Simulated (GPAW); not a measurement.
**Bands by layer and vacuum level of monolayer T-PtSe2, strain -1 %**

Aim: the bands that angle-resolved photoemission would see on monolayer T-PtSe2, strain -1 %, and the vacuum level. Spin–orbit coupling is left out of the bands unless a step names it.

Program: GPAW 26.7.0. Level of theory: DFT, PBEsol, PAW datasets of GPAW, plane waves, scalar-relativistic. Results are calculated unless marked as measured.

## 1. The starting structure

The cell holds 3 atoms: 2 Se and 1 Pt. Its edges and angles: a = 3.687 Å, b = 3.687 Å, c = 17.531 Å, α = 90.0°, β = 90.0°, γ = 120.0°. It derives from PtSe2. How the cell was made: sheets cut from a layered crystal; 1 sheet; biaxial strain (%): -1. Regions: L1, 1 atom (1 Se); L2, 1 atom (1 Pt); L3, 1 atom (1 Se). Vacuum lies along c.

Coordinates:

```xyz
3
Lattice="3.6868 0.0000 0.0000 -1.8434 3.1928 0.0000 0.0000 0.0000 17.5310" Properties=species:S:1:pos:R:3
Se    0.0000    2.1286   10.0310
Pt    0.0000    0.0000    8.7655
Se    1.8434    1.0643    7.5000
```

## 2. Relaxing the atoms

The cut or typed positions aren't at rest, and spectra shift with geometry, so the relaxation comes first.

run.py reads:

```python
import json
import numpy as np
from ase import Atoms
from ase.parallel import paropen
from gpaw import GPAW, PW, FermiDirac, Mixer, MixerDif, setup_paths
from ase.constraints import FixAtoms
from ase.optimize import BFGS

setup_paths.insert(0, '.')
atoms = Atoms(['Se', 'Pt', 'Se'],
              cell=[[3.68676, 0.0, 0.0], [-1.84338, 3.192828, 0.0], [0.0, 0.0, 17.531]],
              scaled_positions=[[0.333333, 0.666667, 0.572186], [0.0, 0.0, 0.5], [0.666667, 0.333333, 0.427814]],
              pbc=(True, True, True))
params = dict(mode=PW(420),
              xc='PBEsol',
              kpts={'size': (6, 6, 1), 'gamma': True},
              occupations=FermiDirac(0.02),
              nbands=-8,
              maxiter=200,
              txt='gs.txt',
              mixer=Mixer(0.05, 8, 80))
atoms.calc = calc = GPAW(**params)
opt = BFGS(atoms, trajectory='relax.traj', logfile='relax.log')
done = opt.run(fmax=0.03, steps=45)
atoms.get_potential_energy()
ef = calc.get_fermi_level()
nk, ns = len(calc.get_ibz_k_points()), calc.get_number_of_spins()
out = dict(free=atoms.get_potential_energy(force_consistent=True), ef=ef, nel=calc.get_number_of_electrons(), cell=atoms.cell[:], frac=atoms.get_scaled_positions(wrap=False),
           eig=[[calc.get_eigenvalues(k, s) for k in range(nk)] for s in range(ns)], forces=atoms.get_forces(apply_constraint=False), done=bool(done))
out['v'] = calc.get_electrostatic_potential().mean(axis=(0, 1))
with paropen('out.json', 'w') as f:
    json.dump(out, f, default=lambda a: a.tolist())
```

Launch:

```
$ gpaw-setup -f PBEsol Se > setup.log
$ gpaw-setup -f PBEsol Pt > setup.log
$ OMP_NUM_THREADS=1 mpirun -n 2 gpaw python run.py > run.log
```

Numbers of over 12 decimals in the logs are rounded to 6 here.

Output:

```text
__  _  _
 | _ |_)|_||  |
 |__||  | ||/\| - 26.7.0

units:  Angstrom and eV
cores:  2
OpenMP: True

Versions:

Paths:
        _gpaw.cpython-312-x86_64-linux-gnu.so

Git-hashes:

OMP_NUM_THREADS: 1

Environment variables:
  GPAW_CPUPY:          False
  GPAW_DEBUG:          False
  GPAW_MPI_BACKEND:    cgpaw
  GPAW_MPI_OPTIONS:    None
  GPAW_NO_C_EXTENSION: False
  GPAW_NO_GPU_MPI:     False
  GPAW_TRACE:          False
  GPAW_USE_GPUS:       False

Input parameters:
  mode=PW(ecut=420.0),
  kpts=MonkhorstPack(size=(6, 6, 1), gamma=True),
  maxiter=200,
  mixer=Pulay(name='pulay', nmaxold=8, beta=0.05, weight=80, sigma=0.015, g_ss=None),
  nbands=-8,
  occupations=Occupations(name='fermi-dirac', width=0.02, fixmagmom=False),
  xc=XC(name='PBEsol')

Diagonalizing LCAO Hamiltonian
Converting LCAO to pw mode

        Se

       Pt
            Se

Atoms  # Å, Bohr magnetons
|   | symbol |         x |        y |         z |    initial magnetic moments |
|---|--------|-----------|----------|-----------|-----------------------------|
| 0 |     Se | -0.000002 | 2.128553 | 10.030993 | ( 0.0000,  0.0000,  0.0000) |
| 1 |     Pt |  0.000000 | 0.000000 |  8.765500 | ( 0.0000,  0.0000,  0.0000) |
| 2 |     Se |  1.843382 | 1.064275 |  7.500007 | ( 0.0000,  0.0000,  0.0000) |

Unit cell  # Å
| periodic |         x |        y |         z |   lengths |     angles |
|----------|-----------|----------|-----------|-----------|------------|
|      yes |  3.686760 | 0.000000 |  0.000000 |  3.686760 |  90.000000 |
|      yes | -1.843380 | 3.192828 |  0.000000 |  3.686760 |  90.000000 |
|      yes |  0.000000 | 0.000000 | 17.531000 | 17.531000 | 119.999999 |

Number of symmetries: 2
Symmetry operations  # r_c * U_cc + t_c -> r_c
|   | kind |            matrix            |
|---|------|------------------------------|
| 0 |  E   |  1, 0, 0,  0, 1, 0,  0, 0, 1 |
| 1 |  i   | -1, 0, 0,  0,-1, 0,  0, 0,-1 |

BZ-sampling:
  Number of BZ points: 36
  Number of IBZ points: 20

  Monkhorst-Pack size: [6, 6, 1]
  Monkhorst-Pack shift: [0.083333, 0.083333, 0.0]

K-points  # in reciprocal-cell coordinates
|     |                                coordinates |     weight |
|-----|--------------------------------------------|------------|
|   0 | (  0.00000000,   0.00000000,   0.00000000) | 0.02777778 |
|   1 | (  0.00000000,   0.16666667,   0.00000000) | 0.05555556 |
|   2 | (  0.00000000,   0.33333333,   0.00000000) | 0.05555556 |
|   3 | (  0.00000000,   0.50000000,   0.00000000) | 0.02777778 |
|   4 | (  0.16666667,  -0.33333333,   0.00000000) | 0.05555556 |
|   5 | (  0.16666667,  -0.16666667,   0.00000000) | 0.05555556 |
|   6 | (  0.16666667,   0.00000000,   0.00000000) | 0.05555556 |
|   7 | (  0.16666667,   0.16666667,   0.00000000) | 0.05555556 |
|   8 | (  0.16666667,   0.33333333,   0.00000000) | 0.05555556 |
|   9 | (  0.16666667,   0.50000000,   0.00000000) | 0.05555556 |
| ... |                                            |            |
|  19 | (  0.50000000,   0.50000000,   0.00000000) | 0.02777778 |

Plane wave coefficients: 4074
Cutoff: 420.0 eV

Spin-components: 1 (collinear spins)
Bands:           22
Projectors:      16
Spin-degeneracy: 2
Datatype:        complex128

  Storage: CPU
  Wave functions: 28_462_720 bytes (14_231_360 per core)
  Projectors: 29_756_480 bytes (14_878_240 per core)

Parallelization:
  kpt:    2
  domain: 1
  band:   1

Density:
  Valence electrons: 28.0
  Components: 1
  Grid points: [18 18 84]
  Charge: 0.0  # |e|

Potential:
  Grid points: [18 18 84]

species:
  Se:
    name:    Selenium
    Z:       34.0
    valence: 6
    core:    28
    charge:  0.0  # [|e|]
    compensation charges:
      type: gauss
      rc: 0.27  # [Å]
      lmax: 2
    cutoffs:
      filter: 1.77  # [Å]
      core: 2.67  # [Å]
    projectors
    | kind |    occ | energy [eV] | rcut [Å] |
    |------|--------|-------------|----------|
    |   4s |  2.000 |     -17.281 |    0.847 |
    |   4p |  4.000 |      -6.511 |    1.005 |
    |    s |        |       9.930 |    0.847 |
    |    p |        |      20.700 |    1.005 |
    |    d |        |       0.000 |    0.847 |

    Using partial waves for Se as LCAO basis

  Pt:
    name:    Platinum
    Z:       78.0
    valence: 16
    core:    62
    charge:  0.0  # [|e|]
    compensation charges:
      type: gauss
      rc: 0.41  # [Å]
      lmax: 2
    cutoffs:
      filter: 2.26  # [Å]
      core: 2.26  # [Å]
    projectors
    | kind |    occ | energy [eV] | rcut [Å] |
    |------|--------|-------------|----------|
    |   6s |  1.000 |      -5.666 |    1.307 |
    |   5p |  6.000 |     -56.073 |    1.371 |
    |   6p |  0.000 |      -0.783 |    1.371 |
    |   5d |  9.000 |      -6.179 |    1.307 |
    |    s |        |      21.545 |    1.307 |
    |    d |        |      21.032 |    1.307 |

    Using partial waves for Pt as LCAO basis

Reference energy: -632352.254211  # eV

eigensolver:
  PPCG
  Converge bands: occupied
  niter=2

density mixing:
  Pulay-Mixer
  Linear mixing parameters: 0.05
  Old densities: 8
  Fourier metric: weight=80, sigma=0.015

occupation numbers:
  Fermi-Dirac:
    width: 0.0200  # eV

poisson solver:
  ecut: 3360.0  # eV

xc functional:
  name: PBEsol with 2 nearest neighbor stencil

Initialization done in: 2.506 s

convergence criteria:
- Maximum [total energy] change in last 3 cyles: 0.0005 eV / valence electron
- Maximum integral of absolute [dens]ity change: 0.0001 electrons / valence electron
- Maximum integral of absolute [eigenst]ate change: 4e-08 eV^2 / valence electron
maximum number of iterations: 200

SCF iterations
|iter     |     time |      energy | eigst |  dens |
|---------|----------|-------------|-------|-------|
|iter:   1|          |  -17.036466 | +0.18 |       |
|iter:   2|          |  -16.676716 | -1.52 | -1.11 |
|iter:   3|          |  -16.118782 | -1.20 | -1.17 |
|iter:   4|          |  -16.035391 | -2.47 | -1.43 |
|iter:   5|          |  -16.012083 | -3.12 | -1.66 |
|iter:   6|          |  -15.999524 | -2.97 | -1.95 |
|iter:   7|          |  -15.999233c| -3.72 | -2.63 |
|iter:   8|          |  -15.999220c| -4.28 | -2.78 |
|iter:   9|          |  -15.999211c| -4.79 | -3.27 |
|iter:  10|          |  -15.999234c| -5.35 | -3.55 |
|iter:  11|          |  -15.999243c| -5.54 | -3.80 |
|iter:  12|          |  -15.999243c| -6.38 | -4.51c|
|iter:  13|          |  -15.999244c| -6.32 | -4.49c|
|iter:  14|          |  -15.999245c| -6.89 | -5.03c|
|iter:  15|          |  -15.999245c| -7.50c| -5.03c|

Converged in 15 steps
SCF loop duration: 19.721 s (1.315 s/step)
Energy contributions relative to reference atoms: (reference = -632352.254211)

Energy contributions:
  Kinetic:           8.226577
  Coulomb:          -9.666803
  Zero:             -0.634009
  External:          0.000000
  Xc:              -13.925009
  Entropy:          -0.000000
  Spinorbit:         0.000000
  ----------------------------
  Free energy:     -15.999245
  Extrapolated:    -15.999245

dipole moment: (-6.375235, -11.042232, 0.000133)  # |e|*Ang

Fermi level: -0.943
Eigenvalues  # (at kpt = [0.000, 0.000, 0.000])
| band index |      eig [eV] | occ [0-2] |
|------------|---------------|-----------|
|          0 |       -54.872 |     2.000 |
|        ... |               |           |
|          6 |        -7.430 |     2.000 |
|          7 |        -7.249 |     2.000 |
|          8 |        -5.022 |     2.000 |
|          9 |        -5.021 |     2.000 |
|         10 |        -3.126 |     2.000 |
|         11 |        -2.557 |     2.000 |
|         12 |        -1.967 |     2.000 |
|         13 |        -1.967 |     2.000 |
|         14 |         1.237 |     0.000 |
|         15 |         1.237 |     0.000 |
|         16 |         2.770 |     0.000 |
|         17 |         3.269 |     0.000 |
|         18 |         3.794 |     0.000 |
|         19 |         3.864 |     0.000 |
|         20 |         5.254 |     0.000 |
|         21 |         5.773 |     0.000 |

Gap: 1.710 eV
Transition (v -> c):
  (s=0, k=4, n=13, [0.17, -0.33, 0.00]) -> (s=0, k=6, n=14, [0.17, 0.00, 0.00])
Direct/indirect transitions are different
Direct gap: 1.831 eV
Transition at: (s=0, k=4, n=13, [0.17, -0.33, 0.00])

Forces  # eV/Ang
|        x |        y |        z |
|----------|----------|----------|
|  0.00001 | -0.00007 |  0.47547 |  # Se   0
|  0.00000 |  0.00000 |  0.00000 |  # Pt   1
| -0.00001 |  0.00007 | -0.47547 |  # Se   2

Force computation time: 0.106  # s

        Se

       Pt
            Se

Atoms  # Å, Bohr magnetons
|   | symbol |         x |        y |         z |    initial magnetic moments |
|---|--------|-----------|----------|-----------|-----------------------------|
| 0 |     Se | -0.000002 | 2.128552 | 10.037785 | ( 0.0000,  0.0000,  0.0000) |
| 1 |     Pt |  0.000000 | 0.000000 |  8.765500 | ( 0.0000,  0.0000,  0.0000) |
| 2 |     Se |  1.843382 | 1.064276 |  7.493215 | ( 0.0000,  0.0000,  0.0000) |

Unit cell  # Å
| periodic |         x |        y |         z |   lengths |     angles |
|----------|-----------|----------|-----------|-----------|------------|
|      yes |  3.686760 | 0.000000 |  0.000000 |  3.686760 |  90.000000 |
|      yes | -1.843380 | 3.192828 |  0.000000 |  3.686760 |  90.000000 |
|      yes |  0.000000 | 0.000000 | 17.531000 | 17.531000 | 119.999999 |

Initialization done in: 0.301 s

convergence criteria:
- Maximum [total energy] change in last 3 cyles: 0.0005 eV / valence electron
- Maximum integral of absolute [dens]ity change: 0.0001 electrons / valence electron
- Maximum integral of absolute [eigenst]ate change: 4e-08 eV^2 / valence electron
maximum number of iterations: 200

SCF iterations
|iter     |     time |      energy | eigst |  dens |
|---------|----------|-------------|-------|-------|
|iter:   1|          |  -16.006212c| -3.72 |       |
|iter:   2|          |  -16.005936c| -5.41 | -2.85 |
|iter:   3|          |  -16.005353c| -4.69 | -2.93 |
|iter:   4|          |  -16.005163c| -5.19 | -3.21 |
|iter:   5|          |  -16.005149c| -5.85 | -3.61 |
|iter:   6|          |  -16.005122c| -5.76 | -3.49 |
|iter:   7|          |  -16.005122c| -7.33 | -4.00c|
|iter:   8|          |  -16.005121c| -7.08 | -4.04c|
|iter:   9|          |  -16.005121c| -8.19c| -4.76c|

Converged in 9 steps
SCF loop duration: 11.047 s (1.227 s/step)
Energy contributions relative to reference atoms: (reference = -632352.254211)

Energy contributions:
  Kinetic:           7.246095
  Coulomb:          -8.838943
  Zero:             -0.633591
  External:          0.000000
  Xc:              -13.778682
  Entropy:          -0.000000
  Spinorbit:         0.000000
  ----------------------------
  Free energy:     -16.005121
  Extrapolated:    -16.005121

dipole moment: (-6.374310, -11.040629, 0.000332)  # |e|*Ang

Fermi level: -0.943
Eigenvalues  # (at kpt = [0.000, 0.000, 0.000])
| band index |      eig [eV] | occ [0-2] |
|------------|---------------|-----------|
|          0 |       -54.855 |     2.000 |
|        ... |               |           |
|          6 |        -7.387 |     2.000 |
|          7 |        -7.237 |     2.000 |
|          8 |        -5.002 |     2.000 |
|          9 |        -5.001 |     2.000 |
|         10 |        -3.138 |     2.000 |
|         11 |        -2.562 |     2.000 |
|         12 |        -1.957 |     2.000 |
|         13 |        -1.957 |     2.000 |
|         14 |         1.220 |     0.000 |
|         15 |         1.220 |     0.000 |
|         16 |         2.761 |     0.000 |
|         17 |         3.282 |     0.000 |
|         18 |         3.787 |     0.000 |
|         19 |         3.859 |     0.000 |
|         20 |         5.250 |     0.000 |
|         21 |         5.775 |     0.000 |

Gap: 1.711 eV
Transition (v -> c):
  (s=0, k=4, n=13, [0.17, -0.33, 0.00]) -> (s=0, k=6, n=14, [0.17, 0.00, 0.00])
Direct/indirect transitions are different
Direct gap: 1.814 eV
Transition at: (s=0, k=6, n=13, [0.17, 0.00, 0.00])

Forces  # eV/Ang
|        x |        y |        z |
|----------|----------|----------|
|  0.00002 | -0.00007 |  0.39264 |  # Se   0
|  0.00000 |  0.00000 |  0.00000 |  # Pt   1
| -0.00002 |  0.00007 | -0.39264 |  # Se   2

Force computation time: 0.099  # s

        Se

       Pt
            Se

Atoms  # Å, Bohr magnetons
|   | symbol |         x |        y |         z |    initial magnetic moments |
|---|--------|-----------|----------|-----------|-----------------------------|
| 0 |     Se | -0.000000 | 2.128546 | 10.069984 | ( 0.0000,  0.0000,  0.0000) |
| 1 |     Pt |  0.000000 | 0.000000 |  8.765500 | ( 0.0000,  0.0000,  0.0000) |
| 2 |     Se |  1.843380 | 1.064282 |  7.461016 | ( 0.0000,  0.0000,  0.0000) |

Unit cell  # Å
| periodic |         x |        y |         z |   lengths |     angles |
|----------|-----------|----------|-----------|-----------|------------|
|      yes |  3.686760 | 0.000000 |  0.000000 |  3.686760 |  90.000000 |
|      yes | -1.843380 | 3.192828 |  0.000000 |  3.686760 |  90.000000 |
|      yes |  0.000000 | 0.000000 | 17.531000 | 17.531000 | 119.999999 |

Initialization done in: 0.300 s

convergence criteria:
- Maximum [total energy] change in last 3 cyles: 0.0005 eV / valence electron
- Maximum integral of absolute [dens]ity change: 0.0001 electrons / valence electron
- Maximum integral of absolute [eigenst]ate change: 4e-08 eV^2 / valence electron
maximum number of iterations: 200

SCF iterations
|iter     |     time |      energy | eigst |  dens |
|---------|----------|-------------|-------|-------|
|iter:   1|          |  -16.042741 | -2.37 |       |
|iter:   2|          |  -16.036168 | -4.07 | -2.16 |
|iter:   3|          |  -16.022724 | -3.38 | -2.25 |
|iter:   4|          |  -16.018165 | -3.81 | -2.51 |
|iter:   5|          |  -16.017854c| -4.36 | -2.93 |
|iter:   6|          |  -16.017169c| -4.27 | -2.77 |
|iter:   7|          |  -16.017173c| -5.59 | -3.31 |
|iter:   8|          |  -16.017140c| -5.78 | -3.36 |
|iter:   9|          |  -16.017140c| -7.38 | -4.06c|
|iter:  10|          |  -16.017139c| -7.52c| -4.06c|

Converged in 10 steps
SCF loop duration: 12.382 s (1.238 s/step)
Energy contributions relative to reference atoms: (reference = -632352.254211)

Energy contributions:
  Kinetic:           2.889624
  Coulomb:          -5.176134
  Zero:             -0.628362
  External:          0.000000
  Xc:              -13.102267
  Entropy:          -0.000000
  Spinorbit:         0.000000
  ----------------------------
  Free energy:     -16.017139
  Extrapolated:    -16.017139

dipole moment: (-6.370230, -11.033563, 0.000217)  # |e|*Ang

Fermi level: -1.256
Eigenvalues  # (at kpt = [0.000, 0.000, 0.000])
| band index |      eig [eV] | occ [0-2] |
|------------|---------------|-----------|
|          0 |       -54.779 |     2.000 |
|        ... |               |           |
|          6 |        -7.189 |     2.000 |
|          7 |        -7.182 |     2.000 |
|          8 |        -4.907 |     2.000 |
|          9 |        -4.906 |     2.000 |
|         10 |        -3.193 |     2.000 |
|         11 |        -2.588 |     2.000 |
|         12 |        -1.910 |     2.000 |
|         13 |        -1.910 |     2.000 |
|         14 |         1.136 |     0.000 |
|         15 |         1.136 |     0.000 |
|         16 |         2.713 |     0.000 |
|         17 |         3.342 |     0.000 |
|         18 |         3.755 |     0.000 |
|         19 |         3.834 |     0.000 |
|         20 |         5.227 |     0.000 |
|         21 |         5.790 |     0.000 |

Gap: 1.639 eV
Transition (v -> c):
  (s=0, k=0, n=13, [0.00, 0.00, 0.00]) -> (s=0, k=6, n=14, [0.17, 0.00, 0.00])
Direct/indirect transitions are different
Direct gap: 1.715 eV
Transition at: (s=0, k=6, n=13, [0.17, 0.00, 0.00])

Forces  # eV/Ang
|        x |        y |        z |
|----------|----------|----------|
|  0.00001 | -0.00002 | -0.01443 |  # Se   0
|  0.00000 |  0.00000 |  0.00000 |  # Pt   1
| -0.00001 |  0.00002 |  0.01443 |  # Se   2

Force computation time: 0.104  # s
```

The job ended after 49 s (2 MPI ranks of Intel Xeon at 2.80GHz (Skylake/Cascade Lake), shared host; 95 s of CPU time).

Relaxation path:

```tsv
step	energy less that of the first step (eV)	largest force (eV/Å)
1	0.0000	0.4755
2	-0.0059	0.3926
3	-0.0179	0.0144
```

The atoms that moved most (Å):

```tsv
atom	dx	dy	dz	length
Se1	0.000	0.000	0.039	0.039
Se3	0.000	0.000	-0.039	0.039
```

Final coordinates:

```xyz
3
Lattice="3.6868 0.0000 0.0000 -1.8434 3.1928 0.0000 0.0000 0.0000 17.5310" Properties=species:S:1:pos:R:3
Se    0.0000    2.1285   10.0700
Pt    0.0000    0.0000    8.7655
Se    1.8434    1.0643    7.4610
```

Numbers from this step:

| Item | Value |
| --- | --- |
| free energy | -16.02 eV |
| Fermi energy | -1.256 eV |
| gap on the k-mesh | 1.639 eV |
| ionisation potential, upper face | 5.713 eV |
| upper vacuum level less the lowest empty level (Kohn–Sham affinity) | 4.074 eV |
| ionisation potential, lower face | 5.713 eV |

The relaxation ends 6.0 meV an atom lower, with a reported largest force of 0.014 eV/Å.

(Part 1 of 3 ends here.)

[Logs are printed without paths, hosts, clocks, repeated set-up lines and the standing remarks that a program may print on its own settings, such as how far it seeks lower states.]

[Hosts, paths, dates, database ids (printed as entryN), source tags and the programs' standing remarks are cut or masked in the printed files.]

[Maps of the electrostatic potential energy from the unnamed code leave out the sawtooth potential of an applied field or a dipole correction, so their vacuum need not be flat; work functions include it.]
